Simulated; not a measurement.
# Levels of theory for the phonons of ZrB (Fm-3m)

Wanted: the same phonon run on ZrB (Fm-3m) at several levels of theory.

Main program and level: unnamed code; DFT PBEsol, scalar-relativistic, plane waves, PAW, in the first sound run; inputs show where later runs differ.

## Step 1: The structure

It takes space group Fm-3m (No. 225, cubic). The conventional cell has a = 4.650 Å, b = 4.650 Å, c = 4.650 Å, α = 90.00°, β = 90.00°, γ = 90.00°. Nearest to Zr lie 6 B at 2.33 Å. Nearest to B lie 6 Zr at 2.33 Å. Farther neighbours are not listed.

## Step 2: Rough relaxation

The start is far from rest, so a relaxation with loose tolerances brings it close first.

File input.yaml:

```yaml
crystal:
  lattice:
    - [0.0, 2.325, 2.325]
    - [2.325, 0.0, 2.325]
    - [2.325, 2.325, 0.0]
  atoms:
    - { symbol: Zr, position: [0.0, 0.0, 0.0] }
    - { symbol: B, position: [0.5, 0.5, 0.5] }
kpoints:
  mp_grid: { grid: [8, 8, 8] }
hamiltonian:
  xc: pbesol
scf:
  occupations: { method: gaussian, width: 0.1 }
output:
  forces: true
  stress: true
  eigenvalues: true
relax:
  adjacent_minimum: "off"
  f_tol: 0.05
  max_steps: 80
  cell: { stress_tol: 0.5 }
```

Run with:

```sh
$ dft run input.yaml --threads 4 --pin off --max-ram 7168MiB --backend cpu --events-out ev --progress --plain --runs-dir out
```

Numbers of over 12 decimals in the logs are rounded to 6 here.

The log of the run:

```text
The last accepted step is kept in <dir> (removed where the run ends without a failure and the disk answers)
Engine: dft, x86_64-unknown-linux-gnu
Pseudopotentials: kind: paw
Pseudopotential: Zr, paw, valence charge 12, recommended cutoff 420 eV (normal), Zr.paw
Pseudopotential: B, paw, valence charge 3, recommended cutoff 420 eV (normal), B.paw
Functional definition: PBEsol
  exchange = pbesol_x
[...]
--- Relaxed structure (3 steps of the walk, 3 accepted, 1 SCFs on fresh bases) ---
  F+E_penalty+E_count = -4282.10364323 eV   max|allowed force component| = 5.391e-30 eV/Å   (the final SCF, on the basis selected at the relaxed cell)
  cell:  # Å, volume = 28.7800 Å³
    - [0, 2.432318, 2.432318]
    - [2.432318, 0, 2.432318]
    - [2.432318, 2.432318, 0]
  atoms:
    - { symbol: Zr, position: [0, 0, 0] }
    - { symbol: B, position: [0.500000, 0.500000, 0.500000] }
[key lines of the parts left out:]
SCF converged after 4 iterations
Free energy (F): -4282.103643 eV
Fermi energy:    12.430529 eV
P = ⅓ Tr σ = -0.1432 GPa (-1.432 kbar)
```

The job ended after 0.63 s (4 threads of AMD EPYC 9R45, shared host; peak memory 0.37 GiB).

The steps of the relaxation:

```
step  energy less that of the first step (eV)  largest force component (eV/Å)  pressure (GPa)  volume (Å³)
   1                                   0.0000                          0.0000           29.58        25.14
   2                                  -0.2952                          0.0000           -1.51        28.99
   3                                  -0.2965                          0.0000           -0.26        28.78
  4*                                  -0.2998                          0.0000           -0.14        28.78
```

Relaxation steps marked * repeat the geometry before them on a plane-wave basis chosen anew for their cell, so energy and pressure can jump there.

The run keeps the 48 symmetry operations that it works with, so distortions that break them were not tested.

| conventional cell, symmetrised | before | after | change |
| --- | --- | --- | --- |
| a (Å) | 4.650 | 4.865 | +4.6 % |
| b (Å) | 4.650 | 4.865 | +4.6 % |
| c (Å) | 4.650 | 4.865 | +4.6 % |
| volume (Å³/atom) | 12.57 | 14.39 | +14.5 % |

The relaxed structure:

```cif
data_structure
_symmetry_space_group_name_H-M 'P 1'
_symmetry_Int_Tables_number 1
_cell_length_a 3.4398
_cell_length_b 3.4398
_cell_length_c 3.4398
_cell_angle_alpha 60.000
_cell_angle_beta 60.000
_cell_angle_gamma 60.000
_cell_volume 28.78
loop_
_atom_site_label
_atom_site_type_symbol
_atom_site_fract_x
_atom_site_fract_y
_atom_site_fract_z
_atom_site_occupancy
Zr1 Zr 0.00000 0.00000 0.00000 1
B2 B 0.50000 0.50000 0.50000 1
```

This step gave:

```yaml
pressure: -0.1432 GPa
volume_per_atom: 14.39 Å³
gap_on_the_k_mesh: 0 eV
```

In this step the volume went from 12.57 to 14.39 Å³/atom.

## Step 3: Bringing the structure to rest

The cell and atoms are relaxed, since residual forces and stress would shift the frequencies.

File input.yaml:

```yaml
crystal:
  lattice:
    - [0.0, 2.4323177142, 2.4323177142]
    - [2.4323177142, 0.0, 2.4323177142]
    - [2.4323177142, 2.4323177142, 0.0]
  atoms:
    - { symbol: Zr, position: [0.0, 0.0, 0.0] }
    - { symbol: B, position: [0.5, 0.5, 0.5] }
kpoints:
  mp_grid: { grid: [14, 14, 14] }
hamiltonian:
  xc: pbesol
scf:
  occupations: { method: gaussian, width: 0.1 }
output:
  forces: true
  stress: true
  eigenvalues: true
  write_density: true
  write_potential: true
  elf: true
  volumetric_format: npy
relax:
  adjacent_minimum: "off"
  f_tol: 0.005
  max_steps: 80
  cell: { stress_tol: 0.05 }
```

The log of the run:

```text
[...]
Crystal: 2 atoms, lattice volume = 28.780 Å³
Basis set: ecut = 420 eV, 537 PW (Γ), exchange–correlation on 48×48×48 points (8 copies of the dense FFT grid, shifted against one another)
Bands: 12, of which v1, the nominal top of the filled ones, is band 8 counted from 1 (7 counted from 0)
Symmetry: 48 space group operations
[...]
k-points: 104 of 2744
[...]
SCF iter   1: F=—  HF=-4282.111533 eV  |F-HF|=—  |Δ(HF+E_count)|=         —  Δρ=4.41e-3  dr2=6.52e-3  ethr=1.77e-3  ⟨swp⟩=4.9  Hψ=6239  notcnv=0
[...]
SCF iter   6: F=-4282.109041 eV  HF=-4282.109041 eV  |F-HF|=1.30e-9  |Δ(HF+E_count)|=   2.07e-8  Δρ=3.46e-6  dr2=2.02e-9  ethr=3.29e-10  ⟨swp⟩=5.6  Hψ=6664  notcnv=0
SCF 1 converged in 6 iterations: F = -4282.109041 eV  dr2 = 2.02e-9
[...]
relax step   1: F+E_penalty+E_count = -4282.10904126 eV  Δ(F+E_penalty+E_count) = +0.000e0 eV  max|allowed force component| = 1.611e-30 eV/Å  Δτ_max = 0.0000 Å  P = -0.254 GPa  Ω = 28.780 Å³  (6 SCF iters, dr2 threshold 1.00e-7 eV, accepted)
Crystal: 2 atoms, lattice volume = 28.692 Å³
[...]
SCF iter   6: F=-4282.109082 eV  HF=-4282.109082 eV  |F-HF|=0.00e0  |Δ(HF+E_count)|=  1.82e-12  Δρ=1.65e-8  dr2=1.10e-13  ethr=1.00e-12  ⟨swp⟩=3.6  Hψ=4569  notcnv=0
SCF 2 converged in 6 iterations: F = -4282.109082 eV  dr2 = 1.10e-13
relax step   2: F+E_penalty+E_count = -4282.10908150 eV  Δ(F+E_penalty+E_count) = -4.024e-5 eV  max|allowed force component| = 1.643e-30 eV/Å  Δτ_max = 0.0000 Å  P = +0.266 GPa  Ω = 28.692 Å³  energy of the carried Pulay correction = +4.300e-5 eV  (6 SCF iters, dr2 threshold 1.62e-7 eV, rejected (line search))
Crystal: 2 atoms, lattice volume = 28.737 Å³
[...]
SCF iter   8: F=-4282.109097 eV  HF=-4282.109097 eV  |F-HF|=1.82e-12  |Δ(HF+E_count)|=    0.00e0  Δρ=4.10e-10  dr2=2.80e-17  ethr=1.00e-12  ⟨swp⟩=2.2  Hψ=3736  notcnv=0
SCF 3 converged in 8 iterations: F = -4282.109097 eV  dr2 = 2.80e-17
relax step   3: F+E_penalty+E_count = -4282.10909665 eV  Δ(F+E_penalty+E_count) = -5.540e-5 eV  max|allowed force component| = 1.052e-30 eV/Å  Δτ_max = 0.0000 Å  P = -0.001 GPa  Ω = 28.737 Å³  energy of the carried Pulay correction = +2.105e-5 eV  (8 SCF iters, accepted)
[...]
SCF iter   1: F=—  HF=-4282.109072 eV  |F-HF|=—  |Δ(HF+E_count)|=         —  Δρ=2.48e-6  dr2=4.70e-10  ethr=4.98e-8  ⟨swp⟩=3.0  Hψ=9804  notcnv=0
eigensolver tolerance schedule: the retry pair's looser diagonalisation over-reported the residual by 15891.13 of it (diagonalisation noise at 0.34 of the residual, at the tolerance the schedule requests for it); recorded, not acted on — ethr = c·dr2/N_el stays at c = 1.0e-1
[...]
SCF iter   2: F=—  HF=-4282.109073 eV  |F-HF|=—  |Δ(HF+E_count)|=   7.54e-7  Δρ=1.44e-6  dr2=1.41e-10  ethr=3.14e-12  ⟨swp⟩=3.3  Hψ=2662  notcnv=0
[...]
SCF iter   8: F=-4282.109073 eV  HF=-4282.109073 eV  |F-HF|=0.00e0  |Δ(HF+E_count)|=    0.00e0  Δρ=4.66e-10  dr2=7.21e-17  ethr=1.00e-12  ⟨swp⟩=2.0  Hψ=3518  notcnv=0
SCF 4 converged in 8 iterations: F = -4282.109073 eV  dr2 = 7.21e-17
relax step   4: F+E_penalty+E_count = -4282.10907277 eV  Δ(F+E_penalty+E_count) = +2.389e-5 eV  max|allowed force component| = 1.742e-30 eV/Å  Δτ_max = 0.0000 Å  P = -0.001 GPa  Ω = 28.737 Å³  stress off target by 1.47e-3 GPa  SCF on the basis re-selected at this cell (its energy is not comparable with the rows above)  (8 SCF iters)
basis re-selected at this cell: Δ(F+E_penalty+E_count) = +2.389e-5 eV, ΔP = -0.001 GPa vs the last step (what re-selecting the basis moved, of the pressure what is left beyond the Pulay correction that the steps carried, after the strain that the cell walked since its last selection, with what the two solves' SCF thresholds leave and, on support functions, any second-order correction that the steps lacked; it is no m [...]
SCF converged after 8 iterations
Free energy (F): -4282.109073 eV
[...]
Internal energy: -4282.102701 eV  (E = F + TS)
E sigma→0 (E₀):  -4282.105887 eV
Entropy (-TS):   -0.006372 eV (-3.186 meV/atom)
Fermi energy:    12.423102 eV
[...]
--- Stress (GPa, compression-positive) ---
       -0.001468      -0.000000      -0.000000
       -0.000000      -0.001468      -0.000000
        0.000000      -0.000000      -0.001468
  P = ⅓ Tr σ = -0.0015 GPa (-0.015 kbar)
--- Band table (eV; the first three rows and the last of 104) ---
  k-point 0: bands = [... 4 lower, 4.3425, 14.1667, 14.1667, 14.1667, 15.6469, 15.6469, 15.9434, 15.9434]
  k-point 1: bands = [... 4 lower, 4.4609, 13.7842, 14.0942, 14.0942, 14.8695, 14.8695, 16.1158, 17.0282]
  k-point 2: bands = [... 4 lower, 4.8044, 12.9664, 13.4585, 13.4585, 14.8477, 14.8477, 16.3909, 18.3755]
  k-point 103: bands = [... 4 lower, 7.0415, 11.3376, 11.3956, 11.6424, 16.5124, 17.4069, 18.3350, 19.3837]
--- Relaxed structure (3 steps of the walk, 2 accepted, 1 SCFs on fresh bases) ---
[...]
cell:  # Å, volume = 28.7369 Å³
    - [0, 2.431103, 2.431103]
    - [2.431103, 0, 2.431103]
    - [2.431103, 2.431103, 0]
  atoms:
    - { symbol: Zr, position: [0, 0, 0] }
    - { symbol: B, position: [0.5, 0.5, 0.5] }
```

Run time: 1.3 s. Hardware: 4 threads; peak memory 0.43 GiB; 4.1 s of CPU time.

Little changed from the start: no atom moved by 0.005 Å and no cell edge by 0.1 %.

Numbers from this step:

```yaml
pressure: -0.001468 GPa
volume_per_atom: 14.37 Å³
```

Electrostatic potential energy in the ac plane of the conventional cell at fractional y = 0.000, with atoms of Zr and B within 0.2 Å of it. With pseudopotentials it is smooth inside the atoms' cores, unlike the true potential.

Ten even steps from '_' (-63 eV) to '@' (14 eV), each cell a mean:
```
__::**%%@@##--::++@@@@##--__
--++%%@@@@@@####%%@@@@%%**==
%%%%@@@@@@@@@@@@@@@@@@@@@@%%
@@@@@@@@@@@@%%%%%%@@@@@@@@@@
##%%@@@@%%##====++%%@@@@@@%%
::++@@@@##==____::**%%@@##--
..==%%@@##--____..++%%@@**::
==##@@@@%%++::..--##@@@@%%++
%%@@@@@@@@%%****##%%@@@@@@@@
@@@@@@@@@@@@@@@@@@@@@@@@@@@@
**##%%@@@@@@@@@@@@@@@@@@%%**
..--##@@@@%%**++##@@@@%%++::
__..++%%@@**::..==%%@@##--__
```
Columns run along a (4.9 Å; values clipped at the 3rd and 97th percentile), rows up along c (4.9 Å), edges of the conventional cell, whose origin can differ from the input's. Atoms in or near the plane, at fractional coordinates: Zr at (0.00, 0.00), Zr at (0.50, 0.50), B at (0.50, 0.00), B at (0.00, 0.50).

ELF in the ac plane of the conventional cell at fractional y = 0.000, with atoms of Zr and B within 0.2 Å of it. It is the smooth field of the valence electrons, not physical close to the nuclei.

Values, 13 rows by 14 columns, each cell a mean:
```
0.48 0.75 0.59 0.29 0.57 0.65 0.29 0.18 0.51 0.68 0.38 0.40 0.74 0.58
0.75 0.64 0.31 0.22 0.54 0.71 0.66 0.63 0.71 0.66 0.35 0.21 0.50 0.72
0.39 0.26 0.16 0.23 0.39 0.49 0.51 0.51 0.50 0.44 0.29 0.17 0.21 0.35
0.49 0.47 0.43 0.30 0.18 0.20 0.32 0.37 0.26 0.17 0.22 0.36 0.46 0.48
0.64 0.71 0.66 0.35 0.19 0.48 0.71 0.74 0.61 0.30 0.22 0.54 0.72 0.68
0.21 0.51 0.68 0.38 0.38 0.74 0.63 0.50 0.73 0.58 0.30 0.58 0.67 0.32
0.06 0.41 0.68 0.39 0.46 0.76 0.45 0.25 0.70 0.65 0.32 0.58 0.60 0.16
0.43 0.64 0.69 0.37 0.31 0.66 0.73 0.71 0.75 0.47 0.25 0.57 0.70 0.50
0.66 0.67 0.59 0.33 0.16 0.32 0.55 0.61 0.43 0.19 0.22 0.49 0.65 0.66
0.34 0.31 0.28 0.25 0.25 0.27 0.32 0.33 0.28 0.26 0.26 0.27 0.29 0.33
0.58 0.41 0.19 0.21 0.47 0.64 0.66 0.65 0.65 0.58 0.33 0.15 0.28 0.52
0.71 0.73 0.45 0.25 0.56 0.72 0.54 0.45 0.64 0.68 0.36 0.29 0.65 0.75
0.26 0.69 0.65 0.33 0.58 0.61 0.17 0.07 0.41 0.67 0.39 0.45 0.77 0.48
```
Columns run along a (4.9 Å), rows up along c (4.9 Å), edges of the conventional cell, whose origin can differ from the input's. Atoms in or near the plane, at fractional coordinates: Zr at (0.00, 0.00), Zr at (0.50, 0.50), B at (0.50, 0.00), B at (0.00, 0.50).

Valence density in the ac plane of the conventional cell at fractional y = 0.000, with atoms of Zr and B within 0.2 Å of it. It is the smooth field of the valence electrons, not physical close to the nuclei.

Values in e/Å³, 13 rows by 14 columns, each cell a mean:
```
3.8 3.4 1.4 0.4 0.4 0.6 0.6 0.5 0.6 0.5 0.4 0.7 2.5 3.9
2.6 1.7 0.6 0.3 0.3 0.4 0.6 0.6 0.5 0.3 0.3 0.4 1.1 2.3
0.7 0.5 0.2 0.2 0.2 0.3 0.4 0.4 0.3 0.2 0.2 0.2 0.3 0.6
0.4 0.3 0.2 0.2 0.2 0.3 0.6 0.6 0.4 0.2 0.2 0.2 0.3 0.4
0.6 0.5 0.3 0.2 0.3 1.0 2.2 2.5 1.6 0.6 0.3 0.3 0.4 0.6
0.6 0.6 0.5 0.4 0.7 2.4 3.8 3.8 3.3 1.4 0.4 0.4 0.6 0.6
0.4 0.6 0.5 0.4 0.9 2.9 3.8 3.4 3.8 1.7 0.5 0.4 0.6 0.5
0.6 0.6 0.4 0.3 0.5 1.8 3.4 3.7 2.7 1.0 0.3 0.3 0.5 0.6
0.5 0.4 0.3 0.2 0.3 0.6 1.3 1.5 0.9 0.4 0.2 0.2 0.3 0.5
0.4 0.3 0.2 0.2 0.2 0.3 0.4 0.4 0.3 0.2 0.2 0.2 0.3 0.4
1.3 0.8 0.3 0.2 0.2 0.3 0.4 0.5 0.4 0.3 0.2 0.2 0.5 1.1
3.6 2.5 0.9 0.3 0.3 0.5 0.6 0.6 0.6 0.4 0.3 0.5 1.7 3.3
3.4 3.7 1.7 0.5 0.4 0.6 0.5 0.4 0.6 0.5 0.4 0.9 2.9 3.8
```
Columns run along a (4.9 Å), rows up along c (4.9 Å), edges of the conventional cell, whose origin can differ from the input's. Atoms in or near the plane, at fractional coordinates: Zr at (0.00, 0.00), Zr at (0.50, 0.50), B at (0.50, 0.00), B at (0.00, 0.50).

In this step the volume went from 14.39 to 14.37 Å³/atom.

## Step 4: Tight relaxation

Phonons need a cell at rest on their own settings, so the relaxation is repeated with tight tolerances on forces and stress, using the mesh and the filling of the phonon run that follows.

File input.yaml:

```yaml
crystal:
  lattice:
    - [0.0, 2.4311025593, 2.4311025593]
    - [2.4311025593, 0.0, 2.4311025593]
    - [2.4311025593, 2.4311025593, 0.0]
  atoms:
    - { symbol: Zr, position: [0.0, 0.0, 0.0] }
    - { symbol: B, position: [0.5, 0.5, 0.5] }
kpoints:
  mp_grid: { grid: [16, 16, 16] }
hamiltonian:
  xc: pbesol
scf:
  occupations: { method: methfessel_paxton, width: 0.15 }
output:
  forces: true
  stress: true
  eigenvalues: true
relax:
  adjacent_minimum: "off"
  f_tol: 0.001
  max_steps: 60
  cell: { stress_tol: 0.01 }
```

The log of the run:

```text
[...]
Crystal: 2 atoms, lattice volume = 28.737 Å³
Basis set: ecut = 420 eV, 537 PW (Γ), exchange–correlation on 48×48×48 points (8 copies of the dense FFT grid, shifted against one another)
Bands: 12, of which v1, the nominal top of the filled ones, is band 8 counted from 1 (7 counted from 0)
Symmetry: 48 space group operations
[...]
k-points: 145 of 4096
[...]
k-point 144: bands = [... 4 lower, 7.0908, 11.3538, 11.3538, 11.5196, 16.9800, 16.9800, 18.3345, 19.4584]
--- Relaxed structure (1 steps of the walk, 1 accepted, 1 SCFs on fresh bases) ---
[...]
cell:  # Å, volume = 28.7369 Å³
    - [0.0, 2.4311025593, 2.4311025593]
    - [2.4311025593, 0.0, 2.4311025593]
    - [2.4311025593, 2.4311025593, 0.0]
  atoms:
    - { symbol: Zr, position: [0.0, 0.0, 0.0] }
    - { symbol: B, position: [0.5, 0.5, 0.5] }
[key lines of the parts left out:]
SCF converged after 4 iterations
Free energy (F): -4282.107574 eV
Fermi energy:    12.419206 eV
P = ⅓ Tr σ = -0.0011 GPa (-0.011 kbar)
```

Wall time 0.85 s (4 threads); peak memory 0.45 GiB; 2.7 s of CPU time.

Little changed from the start: no atom moved by 0.005 Å and no cell edge by 0.1 %.

This step gave:

```yaml
pressure: -0.001140 GPa
```

The forces vanish by symmetry and the pressure is -0.001 GPa, within the tolerances set. The cell now holds 14.37 Å³/atom.

(Continued in part 2 of 3.)

[Logs are printed without paths, hosts, clocks, repeated set-up lines and the standing remarks that a program may print on its own settings, such as how far it seeks lower states.]

[Hosts, paths, dates, database ids (printed as entryN), source tags and the programs' standing remarks are cut or masked in the printed files.]
